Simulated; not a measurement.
# The valence band of BN as photoemission sees it

Wanted: projected DOS of BN, weighted into photoemission and X-ray emission spectra, at several levels of theory.

From the literature, measured:
- Band energy, TA(T) phonon-assisted indirect exciton emission line: 5.89 eV (photoluminescence; HPHT-grown crystal; 8 K; phonon-assisted exciton emission line, not the gap; lies below the indirect exciton by a phonon energy). “Spontaneous emission of color centers at 4eV in hexagonal boron nitride under hydrostatic pressure”, 2019, arxiv:1905.07985.
- Band energy, S4 emission line, indirect exciton with LO phonon emission at T point: 5.76 eV (photoluminescence, 6.22 eV excitation; as-exfoliated hBN crystal; 10 K; Phonon-assisted exciton emission line, below the indirect exciton (~5.96 eV) by an LO phonon energy; not the gap; assignment from literature). “Deep-ultraviolet electroluminescence and photocurrent generation in graphene/hBN/graphene heterostructures”, 2021, pmc:8654827.

Calculated with an electronic-structure code; DFT, PBE, plane-wave PAW, default files, scalar-relativistic, in the first sound run; inputs show where later runs differ.

The database entry behind the starting cell differs from later determinations by our own check (about 0.3 % short, minor phase), so it need not match the best structure at ambient conditions.

**1. The starting structure**

It takes space group P6_3/mmc (No. 194, hexagonal). Conventional cell: a = 2.498 Å, b = 2.498 Å, c = 6.636 Å, α = 90.00°, β = 90.00°, γ = 120.00°. Nearest to N lie 3 B at 1.44 Å. Nearest to B lie 3 N at 1.44 Å. Farther neighbours and most contacts between anions are not listed.

**2. Self-consistent run, DOS and bands**

First the ground state, then the DOS by atom and shell, which the cross sections turn into spectra. The DOS is taken on a denser mesh than the density.

input.yaml reads:

```yaml
crystal:
  lattice:
    - [2.49824, 0.0, 0.0]
    - [-1.24912, 2.1635393048, 0.0]
    - [0.0, 0.0, 6.6357]
  atoms:
    - { symbol: "N", position: [0.6666666667, 0.3333333333, 0.25] }
    - { symbol: "N", position: [0.3333333333, 0.6666666667, 0.75] }
    - { symbol: B, position: [0.6666666667, 0.3333333333, 0.75] }
    - { symbol: B, position: [0.3333333333, 0.6666666667, 0.25] }
kpoints:
  mp_grid: { grid: [12, 12, 4] }
  band_path:
    path:
      - [[0.0, 0.0, 0.0], [0.5, 0.0, 0.0], [0.333333, 0.333333, 0.0], [0.0, 0.0, 0.0], [0.0, 0.0, 0.5], [0.5, 0.0, 0.5], [0.333333, 0.333333, 0.5], [0.0, 0.0, 0.5]]
      - [[0.5, 0.0, 0.5], [0.5, 0.0, 0.0]]
      - [[0.333333, 0.333333, 0.5], [0.333333, 0.333333, 0.0]]
    npoints: 10
scf:
  occupations: { method: fermi_dirac, width: 0.02 }
  n_extra_bands: 12
hamiltonian:
  xc: pbe
  pseudopotentials: { kind: paw }
output:
  forces: true
  stress: true
  dos:
    projected: true
    de: 0.05
    e_range: [-36, 12]
    nscf_kmesh: { grid: [24, 24, 8] }
  fatbands: true
  write_density: true
  write_potential: true
  elf: true
  volumetric_format: npy
```

Started as:

```
$ dft run input.yaml --threads 2 --pin off --max-ram 4096MiB --backend cpu --events-out ev --progress --plain --runs-dir out
```

Numbers of over 12 decimals in the logs are rounded to 6 here.

Log:

```text
scf.n_extra_bands = 12 over 8 filled bands (N_el = 16.0): the run solves 20 bands
Engine: dft, x86_64-unknown-linux-gnu
Pseudopotentials: kind: paw
Pseudopotential: N, paw, valence charge 5, recommended cutoff 420 eV (normal), N.paw
Pseudopotential: B, paw, valence charge 3, recommended cutoff 420 eV (normal), B.paw
Functional definition: PBE
  parameter kappa = 0.804
  parameter beta = 0.066725
  exchange = pbe_x(kappa = kappa, mu = beta*pi^2/3)
  correlation = pbe_c(beta = beta)
Crystal: 4 atoms, lattice volume = 35.866 Å³
Basis set: ecut = 420 eV, 689 PW (Γ), exchange–correlation on 36×36×90 points (8 copies of the dense FFT grid, shifted against one another)
Bands: 20, of which v1, the nominal top of the filled ones, is band 8 counted from 1 (7 counted from 0)
Symmetry: 24 space group operations
Space group: P63/mmc (ITA 194), of the structure as read, at distance tolerance 3.3e-5 Å
k-points: 57 of 576
Non-local potential: N, projectors of the file, l = 0: 2, l = 1: 2, l = 2: 1
Non-local potential: B, projectors of the file, l = 0: 2, l = 1: 2, l = 2: 1
PAW form: soft (Blöchl's): semilocal exchange-correlation on the pseudo side does not see the compensation charge
PAW one-centre angular grid: N, 110 points (default); XC on 64 Gauss nodes
PAW one-centre angular grid: B, 110 points (default); XC on 64 Gauss nodes
Initial density: superposition of atomic densities (neutral atoms: chi_scale 0, normalization atom), corrected by the library's trained network
Initial wavefunctions: pseudopotential atomic-orbital guess
Functional: x = pbe(κ = 0.804, μ = 0.219515), c = pbe(β = 0.066725)
SCF iter   1: F=—  HF=-1084.799709 eV  |F-HF|=—  |Δ(HF+E_count)|=         —  Δρ=1.42e-3  dr2=2.12e-4  ethr=1.77e-3  ⟨swp⟩=5.4  Hψ=5243  notcnv=0  defer=106
preconditioner: auto → none  [insulator: Δε(μ)=4.289 eV  Ē_g=21.464 eV  σ=0.020 eV  W_gap=1.00  n_scr=4 (ndim 8)  ℏωp=24.8 eV  f_vac=0.022  D(μ)=0.00/eV (n_scr^D=0)  ε∞_Penn≈2.3]
SCF iter   2: F=—  HF=-1084.801477 eV  |F-HF|=—  |Δ(HF+E_count)|=   1.77e-3  Δρ=7.60e-4  dr2=3.57e-5  ethr=1.33e-6  ⟨swp⟩=2.0  Hψ=2384  notcnv=0  defer=269
SCF iter   3: F=—  HF=-1084.801801 eV  |F-HF|=—  |Δ(HF+E_count)|=   3.23e-4  Δρ=2.99e-4  dr2=7.62e-6  ethr=2.23e-7  ⟨swp⟩=2.0  Hψ=1394  notcnv=0  defer=269
SCF iter   4: F=—  HF=-1084.801853 eV  |F-HF|=—  |Δ(HF+E_count)|=   5.27e-5  Δρ=4.91e-5  dr2=5.50e-7  ethr=4.76e-8  ⟨swp⟩=2.1  Hψ=1290  notcnv=0  defer=269
iter 5 did not close the SCF: its close was put off for the readings that it lacked (scf_convergence_deferred on its scf_iter line)
SCF iter   5: F=-1084.801853 eV  HF=-1084.801853 eV  |F-HF|=4.80e-8  |Δ(HF+E_count)|=   7.33e-8  Δρ=1.40e-5  dr2=2.31e-8  ethr=3.44e-9  ⟨swp⟩=2.6  Hψ=1380  notcnv=0  defer=269
SCF iter   6: F=-1084.801853 eV  HF=-1084.801853 eV  |F-HF|=4.36e-10  |Δ(HF+E_count)|=   5.51e-8  Δρ=2.34e-6  dr2=1.05e-9  ethr=1.44e-10  ⟨swp⟩=9.3  Hψ=6426  notcnv=0
SCF 1 converged in 6 iterations: F = -1084.801853 eV  dr2 = 1.05e-9
  greatest PAW one-centre occupation: 0.798 electrons in one spin orbital (limit 2), on the N atom at site 1 (counted from 0), in its partial waves of l = 0
NSCF: frozen V_eff on 93 k-points
NSCF: frozen V_eff on 305 k-points
SCF converged after 6 iterations
Free energy (F): -1084.801853 eV
Harris-Foulkes:  -1084.801853 eV  (|F-HF|=4.36e-10)
Internal energy: -1084.801853 eV  (E = F + TS)
E sigma→0 (E₀):  -1084.801853 eV
Fermi energy:    6.955069 eV
--- Per-component energies (eV) ---
  E_band       = -37.450150
  E_kinetic    = 367.634144
  E_local      = -693.889769  (includes V_loc(G=0)·N_el)
  E_nonlocal   = 115.817550
  E_hartree    = 223.929331
  E_xc         = -184.631246
  E_vxc        = -229.080225  (∫ρ·V_xc dr)
  E_paw        = -413.730851  (= ΣΔE_a)
  E_vpaw       = -45.790758  (= ΣTr[D̂ρ^β])
  E_aug_tail   = 0.000198  (compensation charges beyond the density's cutoff)
  E_ewald      = -499.931209
  E_smearing   = -0.000000  (= −TS)
  E_closure    = 0.000000  (closes the sum)
  Σ components = -1084.801853   (vs F -1084.801853, Δ=0.00e0)
--- Forces (eV/Å), atoms counted from 1 ---
  atom   1  N     -0.00000000     0.00000000     0.00000000
  atom   2  N      0.00000000    -0.00000000    -0.00000000
  atom   3  B      0.00000000     0.00000000     0.00000000
  atom   4  B      0.00000000    -0.00000000    -0.00000000
  max |Σ_I F_I| component: 9.25e-18 eV/Å
--- Stress (GPa, compression-positive) ---
        6.119196      -0.000000       0.000000
        0.000000       6.119196       0.000000
        0.000000       0.000000       2.984607
  P = ⅓ Tr σ = 5.0743 GPa (50.743 kbar)
--- Band table (eV; the first three rows and the last of 57) ---
  k-point 0: bands = [... 4 lower, 3.4722, 3.4722, 3.5094, 3.5094, 10.0608, 15.1420, 16.4270, 16.4270, ... 8 higher]
  k-point 1: bands = [... 4 lower, 3.4778, 3.4778, 3.5035, 3.5035, 10.7627, 14.2440, 16.4450, 16.4450, ... 8 higher]
  k-point 2: bands = [... 4 lower, 3.4903, 3.4903, 3.4903, 3.4903, 12.4359, 12.4359, 16.4878, 16.4878, ... 8 higher]
  k-point 56: bands = [... 4 lower, -2.3641, -2.3641, 4.7929, 4.7929, 9.4565, 9.4565, 16.8378, 16.8378, ... 8 higher]
```

It took 10 s on 2 threads of AMD EPYC 7R43, shared host; peak memory 0.41 GiB.

In the SCF lines HF is the Harris–Foulkes energy and dr2 the Hartree energy of the density residual, in eV; the loop may stop once dr2 is under the threshold and the program's other checks hold. Hψ counts applications of the Hamiltonian.

This step gave:

```
free energy                                    : -1084.8019 eV
Fermi energy                                   : 6.955 eV
symmetry operations                            : 24
pressure                                       : 5.074 GPa
gap on the k-mesh                              : 4.295 eV
zero of energy                                 : valence-band maximum
share of occupied states in no projected shell : 0.0049 of the occupied states in the window
gap on the path                                : 4.252 eV
least direct gap on the path                   : 4.664 eV
valence top on path                            : 0.043 eV
```

The electronic bands at the labelled points (eV, zero at the valence-band maximum; v1 is the highest filled band, c1 the lowest empty one):

| point | v4 | v3 | v2 | v1 | c1 | c2 |
| --- | --- | --- | --- | --- | --- | --- |
| Γ | -1.32 | -1.32 | -1.28 | -1.28 | 5.27 | 10.35 |
| halfway | -4.60 | -2.96 | -2.90 | -2.67 | 7.11 | 8.84 |
| M | -4.16 | -4.09 | -1.45 | -0.43 | 4.29 | 5.67 |
| halfway | -5.51 | -5.43 | -1.01 | -0.17 | 4.53 | 5.49 |
| K | -7.15 | -7.15 | -0.08 | -0.08 | 4.88 | 4.88 |
| halfway | -4.08 | -3.93 | -3.88 | -2.23 | 7.79 | 8.45 |
| Γ | -1.32 | -1.32 | -1.28 | -1.28 | 5.27 | 10.35 |
| halfway | -1.31 | -1.31 | -1.29 | -1.29 | 5.97 | 9.45 |
| A | -1.30 | -1.30 | -1.30 | -1.30 | 7.64 | 7.64 |
| halfway | -3.71 | -3.71 | -2.93 | -2.93 | 8.23 | 8.23 |
| L | -4.12 | -4.12 | -0.92 | -0.92 | 4.76 | 4.76 |
| halfway | -5.47 | -5.47 | -0.55 | -0.55 | 4.81 | 4.81 |
| H | -7.16 | -7.16 | 0.00 | 0.00 | 4.66 | 4.66 |
| halfway | -3.91 | -3.91 | -3.22 | -3.22 | 8.02 | 8.02 |
| A | -1.30 | -1.30 | -1.30 | -1.30 | 7.64 | 7.64 |
| jump to L | -4.12 | -4.12 | -0.92 | -0.92 | 4.76 | 4.76 |
| halfway | -4.15 | -4.10 | -1.29 | -0.57 | 4.38 | 5.35 |
| M | -4.16 | -4.09 | -1.45 | -0.43 | 4.29 | 5.67 |
| jump to H | -7.16 | -7.16 | 0.00 | 0.00 | 4.66 | 4.66 |
| halfway | -7.15 | -7.15 | -0.04 | -0.04 | 4.77 | 4.77 |
| K | -7.15 | -7.15 | -0.08 | -0.08 | 4.88 | 4.88 |

Of the projections kept (N s, N p, B s, B p, not projected), the largest for each band there; the rest of the weight can lie on other orbitals:

```csv
point,v4,v3,v2,v1,c1,c2
Γ,N p 0.77,N p 0.77,N p 0.78,N p 0.78,not projected 0.39,B p 0.50
M,N p 0.66,N p 0.66,N p 0.78,N p 0.94,B p 0.90,B p 0.76
K,N p 0.70,N p 0.70,N p 0.96,N p 0.96,B p 0.96,B p 0.96
Γ,N p 0.77,N p 0.77,N p 0.78,N p 0.78,not projected 0.39,B p 0.50
A,N p 0.78,N p 0.78,N p 0.78,N p 0.78,not projected 0.30,not projected 0.30
L,N p 0.66,N p 0.66,N p 0.85,N p 0.85,B p 0.82,B p 0.82
```

The electronic bands as a text plot (rows in eV, shown from -8.0 to 10.3 only):

```
    9.9 | +++                ++  +
    9.2 |    +              +     +
    8.4 |                  +          ++              +++
    7.6 |     ++          ++       +++  +                ++
    6.9 |   ++ +         ++ +            +           +
    6.1 |  +    +       ++   +    +       +         +
    5.4 |++      +++++ ++     ++++         +       +        ++
    4.6 |       ++++++++                    +++++++        ++++++
    3.8 |
    3.1 |
    2.3 |
    1.5 |
    0.8 |
    0.0 |          ******                       ***           ***
   -0.7 |       *** ** * *                  ****   *       ***
   -1.5 |**    *****    * *   ********    **        *    ** **
   -2.3 | *** *          * * **      **  *           *  **
   -3.0 |  *****          * **        ***             ***
   -3.8 |**** ****         * ****      * ****         **   ***
   -4.5 |    *   **       * *    **   *      *       * **
   -5.3 |  ***     *     * * *     *** *      *     * *  **
   -6.1 |**   *     *   *     *****     *      *   *
   -6.8 |      *     ***  *                     ***  *        ***
   -7.6 |      *      ****               *       * **         ***
         Γ       M    K         Γ  A        L    H        A|LM|HK
```

The DOS has structure finer than the step of the table below, so its rows give means over 1 eV, whole bins alone (the curve runs from -19.3 to 14.1 eV). Peaks (eV: height): total -14.6: 2.75, -4.2: 2.78, 11.6: 3.36, 12.9: 2.55; N 2p -8.1: 1.28, -4.2: 1.80, -3.3: 1.21, -1.4: 1.26; B 2p -14.6: 1.02, -4.1: 0.877, 4.8: 1.28, 11.6: 1.60; B 2s -17.5: 0.280, 10.2: 0.435, 12.1: 0.330, 13.5: 0.484; N 2s -14.6: 1.55, 11.6: 0.346.

The DOS by E, zero at the valence-band maximum; means over each step; values in states/eV/cell:

```
E (eV)   total     N 2p     B 2p     B 2s     N 2s
   -18   0.138  0.00140  0.00841   0.0540   0.0734
   -17   0.788   0.0266    0.142    0.216    0.397
   -16   0.907   0.0434    0.261    0.141    0.452
   -15    1.50   0.0396    0.527    0.105    0.809
   -14   0.672  0.00558    0.259   0.0152    0.386
   -13       0        0        0        0        0
   -12       0        0        0        0        0
   -11       0        0        0        0        0
   -10       0        0        0        0        0
    -9   0.459    0.310   0.0467   0.0918  0.00650
    -8    1.34    0.864    0.243    0.188   0.0373
    -7   0.817    0.532    0.119    0.123   0.0386
    -6    1.08    0.683    0.228    0.122   0.0337
    -5    1.50    0.943    0.420   0.0952   0.0291
    -4    2.12     1.38    0.652   0.0587   0.0193
    -3    1.58     1.08    0.461   0.0283   0.0103
    -2    1.45     1.06    0.373  0.00881  0.00423
    -1    1.19    0.984    0.200   2.6e-4   6.1e-4
     0   0.457    0.431   0.0226   2.6e-5   5.3e-5
     1       0        0        0        0        0
     2       0        0        0        0        0
     3       0        0        0        0        0
     4  0.0496  0.00248   0.0442        0   4.4e-5
     5    1.06    0.102    0.917  0.00229  0.00300
     6   0.916    0.174    0.614   0.0277   0.0268
     7   0.828    0.178    0.435   0.0456   0.0534
     8   0.721    0.178    0.338   0.0428   0.0530
     9   0.667    0.144    0.264   0.0744   0.0609
    10    1.13    0.119    0.320    0.288    0.201
    11    1.35    0.125    0.399    0.312    0.217
    12    2.38    0.271    0.838    0.288    0.222
    13    2.16    0.257    0.482    0.359    0.133
```

Sums over each group's atoms; a table of it gives point samples, which can step over narrow peaks. DOS of the group against E, zero at the valence-band maximum; values in states/eV:

```csv
E (eV),N1: N 2p,B3: B 2p,B3: B 2s,N1: N 2s
-18,5.7e-5,3.7e-4,0.00645,0.00819
-16,0.0441,0.259,0.140,0.447
-14,0.00168,0.220,0.00351,0.326
-12,0,0,0,0
-10,0,0,0,0
-8,1.16,0.401,0.216,0.0433
-6,0.684,0.233,0.122,0.0333
-4,1.57,0.762,0.0564,0.0183
-2,1.05,0.370,0.00847,0.00416
0,0.508,0.00700,2.9e-5,1.8e-5
2,0,0,0,0
4,0,0,0,0
6,0.169,0.578,0.0286,0.0273
8,0.167,0.301,0.0327,0.0426
10,0.123,0.317,0.281,0.193
12,0.250,0.733,0.272,0.205
```

Simulated valence spectra by photon energy, shown to 13 eV, since a deeper line would dwarf them at some energies; the 100 % can be that line's tail at the edge; this run's widths, added to any smearing of the DOS itself: Gaussian 0.6 eV, Lorentzian 0.1 eV plus 0.08 an eV of depth. The intensity by binding energy, zero at the valence-band maximum; values in % of the maximum within 13 eV:

```
binding energy (eV)  60 eV  600 eV  1486.7 eV  8047.8 eV
                 -1   2.61    3.35       3.71       2.53
                  0   33.9    29.2       22.5       6.47
                  1   70.8    59.4       44.7       11.8
                  2   79.9    69.4       55.1       18.3
                  3   83.2    77.5       66.7       28.3
                  4   99.6    98.5       89.6       43.4
                  5   75.5    88.6       91.5       55.5
                  6   56.7    79.2       90.0       61.9
                  7   47.7    74.9       89.9       65.7
                  8   56.7    84.4       98.3       69.0
                  9   27.9    44.5       53.3       38.6
                 10   7.04    17.6       25.0       21.9
                 11   4.32    18.1       28.6       27.3
                 12   4.56    27.9       46.2       45.5
```

Maxima picked by a test of local sharpness, so broad peaks and shoulders can be missing; peaks within 0.45 eV of a curve's cut are left out. Valence peaks, by row:

```
photon energy (eV)  binding energy (eV)  height (% of the maximum within 13 eV)  main shell  its share (%)
                60                14.86                                   35.63        N 2s          72.79
                60                8.063                                   56.96        N 2p          83.11
                60                4.063                                     100        N 2p          88.27
                60                1.713                                   80.74        N 2p          93.04
               600                14.81                                   302.1        N 2s          94.64
               600                8.013                                   84.46        N 2p          45.93
               600                4.163                                     100        N 2p          71.93
              1487                14.81                                   512.4        N 2s          96.06
              1487                8.013                                   98.36        N 2s          35.99
              1487                4.313                                   93.17        N 2p          53.26
              8048                14.81                                   514.5        N 2s          97.15
              8048                7.913                                   69.31        N 2s          53.47
```

Shapes are the site's partial DOS without matrix elements, which overweights lines from ligand s bands. Table of intensity by emission energy less the core level's binding energy, zero at the valence-band maximum; read off at these points; 7 of 8 lines; values in % of the unpolarised maximum:

| emission energy less the core level's binding energy (eV) | N K | N K, E along x | N K, E along y | N K, E along z | B K | B K, E along x | B K, E along y |
| --- | --- | --- | --- | --- | --- | --- | --- |
| -19.0 | 0.543 | 0.751 | 0.751 | 0.127 | 4.21 | 6.18 | 6.18 |
| -18.0 | 0.995 | 1.42 | 1.42 | 0.152 | 9.63 | 14.2 | 14.2 |
| -17.0 | 1.99 | 2.90 | 2.90 | 0.179 | 22.7 | 33.7 | 33.7 |
| -16.0 | 2.83 | 4.15 | 4.15 | 0.203 | 39.3 | 58.7 | 58.7 |
| -15.0 | 2.73 | 3.97 | 3.97 | 0.233 | 56.5 | 84.6 | 84.6 |
| -14.0 | 1.77 | 2.52 | 2.52 | 0.272 | 39.9 | 59.7 | 59.7 |
| -13.0 | 1.42 | 1.97 | 1.97 | 0.328 | 12.5 | 18.6 | 18.6 |
| -12.0 | 1.76 | 2.44 | 2.44 | 0.409 | 5.68 | 8.29 | 8.29 |
| -11.0 | 2.80 | 3.94 | 3.94 | 0.529 | 4.04 | 5.77 | 5.77 |
| -10.0 | 6.37 | 9.19 | 9.19 | 0.719 | 4.71 | 6.66 | 6.66 |
| -9.0 | 27.4 | 40.5 | 40.5 | 1.07 | 13.8 | 20.2 | 20.2 |
| -8.0 | 53.2 | 78.9 | 78.9 | 1.75 | 31.6 | 46.4 | 46.4 |
| -7.0 | 46.6 | 67.9 | 67.9 | 3.90 | 26.3 | 36.7 | 36.7 |
| -6.0 | 55.8 | 75.1 | 75.1 | 17.3 | 41.0 | 46.5 | 46.5 |
| -5.0 | 76.1 | 92.3 | 92.3 | 43.7 | 71.1 | 70.8 | 70.8 |
| -4.2 | 98.6 | 114 | 114 | 67.8 | 98.6 | 98.8 | 98.8 |
| -4.0 | 99.9 | 113 | 113 | 73.7 | 99.8 | 98.1 | 98.1 |
| -3.0 | 87.5 | 81.5 | 81.5 | 99.6 | 79.8 | 63.5 | 63.5 |
| -2.0 | 85.8 | 59.5 | 59.5 | 139 | 65.0 | 41.8 | 41.8 |
| -1.0 | 79.1 | 15.8 | 15.8 | 206 | 37.0 | 10.2 | 10.2 |
| -0.8 | 76.5 | 9.76 | 9.76 | 210 | 29.9 | 6.24 | 6.24 |
| 0.0 | 38.9 | 3.08 | 3.08 | 111 | 7.39 | 2.12 | 2.12 |
| 1.0 | 3.19 | 1.73 | 1.73 | 6.10 | 1.56 | 1.30 | 1.30 |

Sums over each group's atoms; left-over states aren't shared out by site. Site centres, by row:

| group | element | shell | occupied states | centre of occupied part (eV) | centre up to the window's top (eV) |
| --- | --- | --- | --- | --- | --- |
| N1 | N | 2s | 2.297 | -14.77 | -7.012 |
| N1 | N | 2p | 8.379 | -4.292 | -1.933 |
| B3 | B | 2s | 1.246 | -10.76 | 1.845 |
| B3 | B | 2p | 3.962 | -7.544 | 1.498 |

ELF in the ac plane at fractional y = 0.333, with atoms of N and B within 0.2 Å of it. It is the smooth field of the valence electrons, not physical close to the nuclei.

Ten even steps from '0' (0.00) to '9' (0.83), each cell a mean:
```
0000000000000
2222222211122
5555554333345
7777776422357
8878887300168
9888997200059
9878887300168
7777776411357
6656655433345
3333333222223
0111100000000
0000000000000
0000001122111
2111234566553
5322468888887
7434689999999
8534899855799
9635899510489
9634899733699
7534799988999
6323578999987
3111246677765
0000012233221
0000000000000
```
Columns run along a (2.5 Å), rows up along c (6.6 Å). Atoms in or near the plane, at fractional coordinates: N at (0.67, 0.25), B at (0.67, 0.75).

(Continued in part 2 of 4.)

[Logs are printed without paths, hosts, clocks, repeated set-up lines and the standing remarks that a program may print on its own settings, such as how far it seeks lower states.]

[Hosts, paths, dates, database ids (printed as entryN), source tags and the programs' standing remarks are cut or masked in the printed files.]

[Maps of the electrostatic potential energy from the program leave out the sawtooth potential of an applied field or a dipole correction, so their vacuum need not be flat; work functions include it.]

[Peak lists hold at most the 14 tallest peaks of each spectrum; further lines can be left out.]
